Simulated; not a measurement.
**A frame of liquid Al2O3 from 3000 K (130 atoms): geometry optimisation**

Aim: bring a frame of liquid Al2O3 from 3000 K (130 atoms) to a nearby minimum of the energy and see what moves.

Calculated with an electronic-structure code; Kohn-Sham DFT, PBE, PAW (set soft_2), plane waves.

Most raw output is cut from this account.

**1. The structure**

The cell holds 130 atoms: 52 Al and 78 O. Cell: a = 11.656 Å, b = 11.656 Å, c = 11.656 Å, α = 90.0°, β = 90.0°, γ = 90.0°. 130 atoms (52 Al, 78 O) placed at random at 2.78 g/cm³, melted at 4500 K for 20 ps at fixed volume with the Morse and Coulomb pair potential with partial charges (Pedone, Malavasi, Menziani, Cormack and Segre, J. Phys. Chem. B 110, 11780 (2006)). Snapshot at the end of a hold of 20 ps at 3000 K and fixed volume. The starting density is a measured one.

Before any run, some limits are plain. The starting topology of bonds comes from the classical model. Sampling is at Γ alone, for a cell whose shortest periodic width is 12 Å.

**2. Single point at the start**

The forces at the start show how far the geometry lies from a minimum of this functional.

Contents of input.yaml:

```yaml
crystal:
  lattice:
    - [11.6556, 0.0, 0.0]
    - [0.0, 11.6556, 0.0]
    - [0.0, 0.0, 11.6556]
  atoms:
    - { symbol: Al, position: [0.5172, 0.17055, 0.89814] }
    - { symbol: Al, position: [0.90244, 0.51376, 0.80109] }
    - { symbol: Al, position: [0.40613, 0.06591, 0.13824] }
    - { symbol: Al, position: [0.01136, 0.7441, 0.72816] }
    - { symbol: Al, position: [0.44689, 0.12608, 0.63527] }
    - { symbol: Al, position: [0.03847, 0.50903, 0.56107] }
    - { symbol: Al, position: [0.65652, 0.92915, 0.92626] }
    - { symbol: Al, position: [0.44422, 0.0546, 0.38298] }
    - { symbol: Al, position: [0.25298, 0.71959, 0.09019] }
    - { symbol: Al, position: [0.57971, 0.64892, 0.79782] }
    - { symbol: Al, position: [0.3239, 0.49354, 0.2014] }
    - { symbol: Al, position: [0.69722, 0.33331, 0.75068] }
    - { symbol: Al, position: [0.7123, 0.15265, 0.05964] }
    - { symbol: Al, position: [0.1164, 0.41702, 0.92621] }
    - { symbol: Al, position: [0.67989, 0.36868, 0.0398] }
    - { symbol: Al, position: [0.06087, 0.72399, 0.49559] }
    - { symbol: Al, position: [0.8617, 0.28695, 0.48558] }
    - { symbol: Al, position: [0.31196, 0.37119, 0.40457] }
    - { symbol: Al, position: [0.18, 0.11542, 0.41304] }
    - { symbol: Al, position: [0.1785, 0.25084, 0.08871] }
    - { symbol: Al, position: [0.72008, 0.59072, 0.61308] }
    - { symbol: Al, position: [0.1027, 0.49554, 0.17615] }
    - { symbol: Al, position: [0.90467, 0.54687, 0.05711] }
    - { symbol: Al, position: [0.23837, 0.31576, 0.60623] }
    - { symbol: Al, position: [0.27804, 0.70358, 0.63399] }
    - { symbol: Al, position: [0.27825, 0.95836, 0.55168] }
    - { symbol: Al, position: [0.97237, 0.17755, 0.31062] }
    - { symbol: Al, position: [0.82078, 0.75171, 0.95315] }
    - { symbol: Al, position: [0.08216, 0.04201, 0.7037] }
    - { symbol: Al, position: [0.48559, 0.82373, 0.23579] }
    - { symbol: Al, position: [0.5552, 0.65657, 0.42479] }
    - { symbol: Al, position: [0.92609, 0.99214, 0.00144] }
    [... 92 atom lines left out ...]
    - { symbol: O, position: [0.98172, 0.06261, 0.87384] }
    - { symbol: O, position: [0.98496, 0.40841, 0.82233] }
    - { symbol: O, position: [0.361, 0.75447, 0.31631] }
    - { symbol: O, position: [0.20276, 0.95832, 0.78068] }
    - { symbol: O, position: [0.39192, 0.99945, 0.64195] }
    - { symbol: O, position: [0.01638, 0.6879, 0.11279] }
kpoints:
  mp_grid: { grid: [1, 1, 1] }
hamiltonian:
  xc: pbe
scf:
  occupations: { method: fermi_dirac, width: 0.05 }
output:
  forces: true
  stress: true
  populations: true
  dos:
    method: { smearing: { sigma: 0.15 } }
    de: 0.1
    projected: { site_lists: { Al: [Al], O: [O] } }
  eigenvalues: true
```

Started as:

```
$ dft run input.yaml --threads 4 --pin off --max-ram 8192MiB --backend cpu --events-out ev --progress --plain --runs-dir out
```

The job ended after 22 s (4 threads of Intel Xeon Platinum 8488C (Sapphire Rapids), shared host; peak memory 2.2 GiB).

Numbers from this run:

```yaml
free_energy: -72313.9127 eV
free_energy_per_atom: -556.2609 eV/atom
scf_cycles: 14
pressure: 7.651 GPa
r_m_s_force_component: 2.85 eV/Å
longest_force: 13.52 eV/Å
fermi_energy: 5.691 eV
spacing_of_highest_filled_and_lowest_empty_level: 0.3097 eV
levels_partly_filled_by_over_2_per_cent: 2
spilling_of_the_projection: 0.008927
```

The r.m.s. force component of 2.9 eV/Å and the pressure of 7.7 GPa set the starting point.

Neighbours are counted within 2.38 Å (O-Al).

Length of the force by element and coordination:

| element | coordination | atoms | mean length of the force (eV/Å) | spread | least | most |
| --- | --- | --- | --- | --- | --- | --- |
| Al | all | 52 | 4.70 | 2.71 | 0.970 | 12.2 |
| Al | 2 | 1 | 4.56 | 0 | 4.56 | 4.56 |
| Al | 3 | 6 | 6.07 | 3.49 | 1.63 | 12.2 |
| Al | 4 | 35 | 4.76 | 2.67 | 0.970 | 10.9 |
| Al | 5 | 9 | 3.56 | 2.06 | 1.06 | 8.15 |
| Al | 6 | 1 | 4.48 | 0 | 4.48 | 4.48 |
| O | all | 78 | 3.77 | 2.61 | 0.679 | 13.5 |
| O | 2 | 26 | 4.22 | 2.71 | 1.47 | 10.8 |
| O | 3 | 49 | 3.61 | 2.58 | 0.679 | 13.5 |
| O | 4 | 3 | 2.52 | 0.937 | 1.31 | 3.59 |

**3. Relaxation**

With the cell held, the atoms are moved downhill towards a nearby minimum.

input.yaml, the sections that differ from step 2:

```yaml
output:
  forces: true
relax:
  f_tol: 0.03
  max_steps: 200
# crystal, kpoints, hamiltonian, scf: as in step 2
```

Elapsed: 4.1 min, on 4 threads; peak memory 2.2 GiB; 16 min of CPU time.

Step by step (22 of 31):

| step | energy less that of the first step (eV) | largest force component (eV/Å) |
| --- | --- | --- |
| 1 | 0.0000 | 11.4069 |
| 2 | -23.8975 | 6.1879 |
| 4 | -48.3383 | 1.4042 |
| 5 | -51.1670 | 0.7504 |
| 7 | -54.3241 | 0.7338 |
| 8 | -55.6576 | 0.8435 |
| 10 | -57.6075 | 0.3948 |
| 11 | -58.2883 | 0.6070 |
| 12 | -58.9549 | 0.8232 |
| 14 | -60.4868 | 2.1084 |
| 15 | -61.2662 | 2.1370 |
| 17 | -62.8068 | 0.5593 |
| 18 | -63.5139 | 0.2642 |
| 20 | -63.9655 | 0.3103 |
| 21 | -64.2038 | 0.3724 |
| 22 | -64.4330 | 0.8879 |
| 24 | -65.2127 | 0.4840 |
| 25 | -65.5988 | 0.7320 |
| 27 | -66.0592 | 0.1272 |
| 28 | -66.1243 | 0.1074 |
| 30 | -66.1412 | 0.0293 |
| 31 | -66.1412 | 0.0295 |

The atoms that moved most (Å):

| atom | dx | dy | dz | length |
| --- | --- | --- | --- | --- |
| Al22 | 0.684 | 0.360 | -1.373 | 1.576 |
| O121 | 0.671 | -0.333 | 1.228 | 1.439 |
| O90 | -0.102 | -1.179 | -0.750 | 1.401 |
| Al9 | 0.968 | 0.545 | 0.759 | 1.346 |
| O128 | -1.273 | 0.062 | 0.396 | 1.334 |
| O125 | -0.546 | 1.032 | 0.644 | 1.334 |
| Al48 | 0.592 | -0.379 | -1.132 | 1.332 |
| O81 | -0.184 | -0.259 | 1.233 | 1.273 |

The relaxation changed the energy by -509 meV/atom, and atoms moved by 0.73 Å r.m.s., 1.6 Å at most.

**4. Distances and neighbours after relaxation**

Bonds before and after, by the cutoffs listed below:

| pair | bonds before | bonds after | mean before (Å) | mean after (Å) | spread before (Å) | spread after (Å) |
| --- | --- | --- | --- | --- | --- | --- |
| O-Al | 220 | 229 | 1.869 | 1.844 | 0.226 | 0.097 |

Density 2.78 g/cm³, 12.18 Å³ an atom.

g(r), total and by pair (bins of 0.1 Å):

| r (Å) | total | O-O | O-Al | Al-Al |
| --- | --- | --- | --- | --- |
| 1.55 | 0.00 | 0.00 | 0.00 | 0.00 |
| 1.65 | 0.11 | 0.00 | 0.22 | 0.00 |
| 1.75 | 3.62 | 0.00 | 7.55 | 0.00 |
| 1.85 | 4.78 | 0.00 | 9.95 | 0.00 |
| 1.95 | 1.18 | 0.00 | 2.45 | 0.00 |
| 2.05 | 0.29 | 0.00 | 0.59 | 0.00 |
| 2.15 | 0.10 | 0.00 | 0.20 | 0.00 |
| 2.25 | 0.03 | 0.00 | 0.06 | 0.00 |
| 2.35 | 0.13 | 0.29 | 0.06 | 0.00 |
| 2.45 | 0.17 | 0.48 | 0.00 | 0.00 |
| 2.55 | 0.69 | 1.66 | 0.00 | 0.57 |
| 2.65 | 0.82 | 1.75 | 0.09 | 0.93 |
| 2.75 | 1.28 | 2.62 | 0.16 | 1.62 |
| 2.85 | 1.60 | 3.77 | 0.04 | 1.38 |
| 2.95 | 0.99 | 2.18 | 0.25 | 0.53 |
| 3.05 | 1.22 | 1.92 | 0.30 | 2.39 |
| 3.15 | 1.46 | 1.88 | 0.66 | 2.93 |
| 3.25 | 1.12 | 0.94 | 0.68 | 2.82 |
| 3.35 | 1.09 | 0.56 | 1.02 | 2.50 |
| 3.45 | 1.14 | 0.59 | 1.41 | 1.56 |
| 3.55 | 0.75 | 0.59 | 0.89 | 0.67 |
| 3.65 | 0.92 | 0.59 | 1.19 | 0.84 |
| 3.75 | 0.79 | 0.65 | 1.06 | 0.26 |
| 3.85 | 0.73 | 0.56 | 0.98 | 0.38 |
| 3.95 | 0.87 | 0.56 | 1.23 | 0.48 |
| 4.05 | 1.04 | 0.71 | 1.44 | 0.57 |
| 4.15 | 0.88 | 0.39 | 1.44 | 0.33 |
| 4.25 | 1.20 | 0.64 | 1.81 | 0.62 |
| 4.35 | 1.07 | 0.46 | 1.71 | 0.54 |
| 4.45 | 1.12 | 0.81 | 1.30 | 1.22 |
| 4.55 | 1.05 | 0.90 | 1.28 | 0.68 |
| 4.65 | 1.01 | 0.84 | 1.21 | 0.82 |
| 4.75 | 1.06 | 1.08 | 1.06 | 0.99 |
| 4.85 | 1.09 | 1.50 | 0.85 | 0.91 |
| 4.95 | 1.00 | 1.29 | 0.71 | 1.25 |
| 5.05 | 0.99 | 1.31 | 0.67 | 1.24 |
| 5.15 | 1.06 | 1.42 | 0.64 | 1.50 |
| 5.25 | 1.06 | 1.53 | 0.64 | 1.28 |
| 5.35 | 0.97 | 1.27 | 0.73 | 1.01 |
| 5.45 | 0.96 | 1.23 | 0.68 | 1.19 |
| 5.55 | 0.93 | 1.14 | 0.74 | 1.03 |
| 5.65 | 1.09 | 1.27 | 0.90 | 1.23 |
| 5.75 | 0.90 | 1.08 | 0.73 | 0.98 |

Bonds by pair of elements; cutoffs follow the first minimum of g(r), held within bounds set by covalent radii, and pairs that aren't listed don't count as bonded:

| pair A-B | cutoff (Å) | bonds | mean length (Å) | spread (Å) | shortest (Å) | B about A | A about B |
| --- | --- | --- | --- | --- | --- | --- | --- |
| O-Al | 2.49 | 229 | 1.84 | 0.097 | 1.69 | 2.94 | 4.40 |

How many atoms have how many bonded neighbours:

| element | mean | 2 | 3 | 4 | 5 | 6 |
| --- | --- | --- | --- | --- | --- | --- |
| Al | 4.40 | 0 | 0 | 32 | 19 | 1 |
| O | 2.94 | 11 | 61 | 6 | 0 | 0 |

Bond angles (no mean is given where the spread exceeds 20°):

| angle | count | mean (°) | spread (°) |
| --- | --- | --- | --- |
| O-Al-O | 397 | - | - |
| Al-O-Al | 230 | 116 | 19.1 |

Oxygen atoms by the number of network formers (Si, P, Ge, B, Al, As, Ga) bound to them:

| network formers bound to O | O atoms | per cent |
| --- | --- | --- |
| 0 | 0 | 0 |
| 1 | 0 | 0 |
| 2 | 11 | 14.1 |
| 3 | 61 | 78.2 |
| 4 | 6 | 7.7 |

Network units: each former by its oxygen neighbours and how many of them bridge to another former:

| former | O neighbours | bridging O | atoms |
| --- | --- | --- | --- |
| Al | 4 | 4 | 32 |
| Al | 5 | 5 | 19 |
| Al | 6 | 6 | 1 |

Bond length by coordination (bonds to H left out):

| element | coordination | atoms | mean bond length (Å) |
| --- | --- | --- | --- |
| Al | 4 | 32 | 1.80 |
| Al | 5 | 19 | 1.89 |
| Al | 6 | 1 | 1.98 |
| O | 2 | 11 | 1.73 |
| O | 3 | 61 | 1.84 |
| O | 4 | 6 | 1.96 |

Rings of the network by King's shortest-path rule, up to 12 atoms, one path for each pair of neighbours; H, halogens, alkali and alkaline-earth atoms are left out, and the last column divides by all other atoms, bonded or not:

| ring size (atoms) | rings | per network atom |
| --- | --- | --- |
| 4 | 37 | 0.285 |
| 6 | 71 | 0.546 |
| 8 | 92 | 0.708 |
| 10 | 43 | 0.331 |
| 12 | 5 | 0.038 |

For some of the pairs, g(r) has its first main peak near 2.8 Å (O-O) and 1.8 Å (O-Al). Counting bonds as in the table, 62 % of Al atoms have 4 and 78 % of O atoms have 3 bonded neighbours. 14 % of the oxygens bridge two formers (Al) and 0 % are non-bridging; 78 % join three; 8 % join four. The commonest Al unit has 4 oxygens, 4 of them shared with other formers (32 of 52 atoms). Bonds at O atoms with 2 neighbours average 1.73 Å, against 1.96 Å at those with 4. Rings of 8 atoms are the most common (37 % of those counted); sizes run from 4 to 12, where the search stops.

**5. Single point at the relaxed geometry**

One more single point at the end of the walk gives the fuller output and checks the residual forces.

Contents of input.yaml:

```yaml
crystal:
  lattice:
    - [11.6556, 0.0, 0.0]
    - [0.0, 11.6556, 0.0]
    - [0.0, 0.0, 11.6556]
  atoms:
    - { symbol: Al, position: [0.54767, 0.1953, 0.91663] }
    - { symbol: Al, position: [0.87913, 0.49397, 0.82514] }
    - { symbol: Al, position: [0.40472, 0.08235, 0.12284] }
    - { symbol: Al, position: [0.97563, 0.71446, 0.71486] }
    - { symbol: Al, position: [0.44633, 0.16104, 0.65565] }
    - { symbol: Al, position: [0.01127, 0.45037, 0.60786] }
    - { symbol: Al, position: [0.68331, 0.9688, 0.89107] }
    - { symbol: Al, position: [0.46637, 0.08868, 0.38661] }
    - { symbol: Al, position: [0.33606, 0.76638, 0.15528] }
    - { symbol: Al, position: [0.58509, 0.66958, 0.7876] }
    - { symbol: Al, position: [0.31656, 0.46019, 0.2336] }
    - { symbol: Al, position: [0.67854, 0.29805, 0.75562] }
    - { symbol: Al, position: [0.73723, 0.1923, 0.08072] }
    - { symbol: Al, position: [0.1241, 0.40744, 0.86142] }
    - { symbol: Al, position: [0.68033, 0.39576, 0.03108] }
    - { symbol: Al, position: [0.05278, 0.6735, 0.46276] }
    - { symbol: Al, position: [0.8713, 0.26286, 0.45757] }
    - { symbol: Al, position: [0.29965, 0.37923, 0.44589] }
    - { symbol: Al, position: [0.18531, 0.11052, 0.43522] }
    - { symbol: Al, position: [0.18479, 0.2514, 0.08175] }
    - { symbol: Al, position: [0.67461, 0.50907, 0.64879] }
    - { symbol: Al, position: [0.16135, 0.52643, 0.05834] }
    - { symbol: Al, position: [0.93588, 0.57924, 0.07493] }
    - { symbol: Al, position: [0.18495, 0.2612, 0.6496] }
    - { symbol: Al, position: [0.24939, 0.73746, 0.64128] }
    - { symbol: Al, position: [0.31396, 0.95913, 0.56384] }
    - { symbol: Al, position: [0.97735, 0.12895, 0.22802] }
    - { symbol: Al, position: [0.81941, 0.7492, 0.95048] }
    - { symbol: Al, position: [0.0672, 0.02624, 0.68229] }
    - { symbol: Al, position: [0.50805, 0.85523, 0.26107] }
    - { symbol: Al, position: [0.57225, 0.64059, 0.4501] }
    - { symbol: Al, position: [0.90787, 0.02819, 0.02116] }
    [... 92 atom lines left out ...]
    - { symbol: O, position: [0.93489, 0.15117, 0.92911] }
    - { symbol: O, position: [0.95557, 0.35708, 0.83822] }
    - { symbol: O, position: [0.39075, 0.75688, 0.30673] }
    - { symbol: O, position: [0.09354, 0.9636, 0.81462] }
    - { symbol: O, position: [0.43896, 0.00667, 0.64718] }
    - { symbol: O, position: [0.06858, 0.65788, 0.06235] }
kpoints:
  mp_grid: { grid: [1, 1, 1] }
hamiltonian:
  xc: pbe
scf:
  occupations: { method: fermi_dirac, width: 0.05 }
output:
  forces: true
  stress: true
  populations: true
  dos:
    method: { smearing: { sigma: 0.08 } }
    de: 0.1
    projected: { site_lists: { Al: [Al], O: [O] } }
  eigenvalues: true
  write_density: true
  write_potential: true
  volumetric_format: npy
```

Run time: 18 s. Hardware: 4 threads; peak memory 2.2 GiB; 66 s of CPU time.

The run gave:

```
free energy                                      : -72380.0539 eV
free energy per atom                             : -556.7696 eV/atom
SCF cycles                                       : 9
pressure                                         : -2.004 GPa
r.m.s. force component                           : 0.00693 eV/Å
longest force                                    : 0.03024 eV/Å
Fermi energy                                     : 5.798 eV
gap (highest filled to lowest empty level) : 2.865 eV
spilling of the projection                       : 0.008569
```

Löwdin charges by element and coordination (they lack the spilled electrons, 0.041 e an atom on average):

| element | coordination | atoms | mean charge (e) | spread | least | most |
| --- | --- | --- | --- | --- | --- | --- |
| Al | all | 52 | 1.36 | 0.025 | 1.29 | 1.42 |
| Al | 4 | 32 | 1.37 | 0.0199 | 1.33 | 1.42 |
| Al | 5 | 19 | 1.34 | 0.0166 | 1.29 | 1.37 |
| Al | 6 | 1 | 1.30 | 0 | 1.30 | 1.30 |
| O | all | 78 | -0.836 | 0.0178 | -0.882 | -0.790 |
| O | 2 | 11 | -0.86 | 0.0114 | -0.882 | -0.837 |
| O | 3 | 61 | -0.834 | 0.0128 | -0.858 | -0.801 |
| O | 4 | 6 | -0.804 | 0.011 | -0.823 | -0.790 |

States in the cell by windows of 1 eV, zero at the Fermi level; the larger projections on atomic orbitals stand beside the total:

| from (eV) | to (eV) | total | O p | Al p | Al s | O s |
| --- | --- | --- | --- | --- | --- | --- |
| -18 | -17 | 18.6 | 0.1 | 2.6 | 0.7 | 15.1 |
| -17 | -9 | 0.0 | 0.0 | 0.0 | 0.0 | 0.0 |
| -9 | -8 | 18.5 | 13.8 | 1.2 | 3.1 | 0.4 |
| -8 | -7 | 45.6 | 34.3 | 3.7 | 6.4 | 1.0 |
| -7 | -6 | 59.0 | 45.8 | 7.5 | 3.8 | 1.4 |
| -6 | -5 | 77.9 | 64.4 | 9.4 | 2.1 | 1.3 |
| -5 | -4 | 87.9 | 77.7 | 7.3 | 1.0 | 1.0 |
| -4 | -3 | 92.7 | 86.7 | 3.6 | 0.4 | 0.7 |
| -3 | -2 | 69.8 | 66.6 | 1.8 | 0.2 | 0.4 |
| -2 | -1 | 16.5 | 15.7 | 0.4 | 0.0 | 0.1 |
| -1 | 1 | 0.0 | 0.0 | 0.0 | 0.0 | 0.0 |
| 1 | 2 | 2.0 | 0.0 | 0.2 | 1.2 | 0.5 |
| 2 | 3 | 2.4 | 0.4 | 0.9 | 0.6 | 0.4 |
| 3 | 4 | 13.8 | 2.0 | 5.4 | 3.3 | 2.4 |
| 4 | 5 | 24.8 | 3.7 | 11.3 | 4.7 | 3.5 |

The curve was stored every 0.100 eV, coarse against its broadening of 0.08 eV, so these counts are rough.

Between -21 and -18 eV lie 137 more states.

The levels nearest the highest filled one (over half full), pooled over k-points and spins:

| level less the highest filled one (eV) | occupation |
| --- | --- |
| -0.46 | 2 |
| -0.333 | 2 |
| -0.314 | 2 |
| -0.280 | 2 |
| -0.248 | 2 |
| 0 | 2 |
| 2.86 | 0 |
| 4.14 | 0 |
| 4.46 | 0 |
| 4.64 | 0 |
| 4.76 | 0 |
| 4.82 | 0 |

Electrostatic potential energy in the bc plane at fractional x = 0.313, with atoms of Al and O within 0.2 Å of it. With pseudopotentials it is smooth inside the atoms' cores, unlike the true potential.

Values in eV, 13 rows by 16 columns, each cell a mean:
```
 10  11  11  11  11  11  11  11   8   1  -3   2  -4   9  10  10
 10  11  11  11  11  11  10  10   6  -8  -3  -5   5   9   8   9
 10  11  11  11  11  11  10  10   8  -3  -8   1   8  -1  -1   9
  9  11  -4 -18   7  11  10   9   8 -17 -23   2   4 -18 -18   8
  2   9   0 -10   8  10   7   7   4   1  -2  -7  -5   4   1  -4
 -8   6   9  10   9   6 -12   4   6   6   5   1  -8 -12  -8  -3
 -9   0   8   9   6  -6  -7   1   8   5  -5  -5 -10 -16   0  -5
-20 -14   7   9   5  -7  -7  -3  -8  -2  -7  -8   2  10  10   8
  8   8   9  10   7  -8   1  -3 -15   3   0   0   7  10  10  10
  8   9  10  10  10   3  -6  -5  -6   7   8   5   3   7   9   9
  6   4   7   9   9   8  -2  -7  -4   3   0  -7  -8  -4   8   8
  5  -1   3   7   7   9   9   7   7   7   5  -5  -9  -2   8   8
  8   8   9   9   8  10  11  10   9   8   8   7   6   8   9   9
```
Columns run along b (11.7 Å; values clipped at the 3rd and 97th percentile), rows up along c (11.7 Å). Atoms in or near the plane, at fractional coordinates: Al at (0.46, 0.23), Al at (0.38, 0.45), Al at (0.96, 0.56), Al at (0.64, 0.87), Al at (0.68, 0.43), O at (0.87, 0.74), O at (0.62, 0.72), O at (0.20, 0.69), O at (0.82, 0.52), O at (0.05, 0.43).

(Continued in part 2 of 2.)

[Logs are printed without paths, hosts, clocks, repeated set-up lines and the standing remarks that a program may print on its own settings, such as how far it seeks lower states.]

[Hosts, paths, dates, database ids (printed as entryN), source tags and the programs' standing remarks are cut or masked in the printed files.]
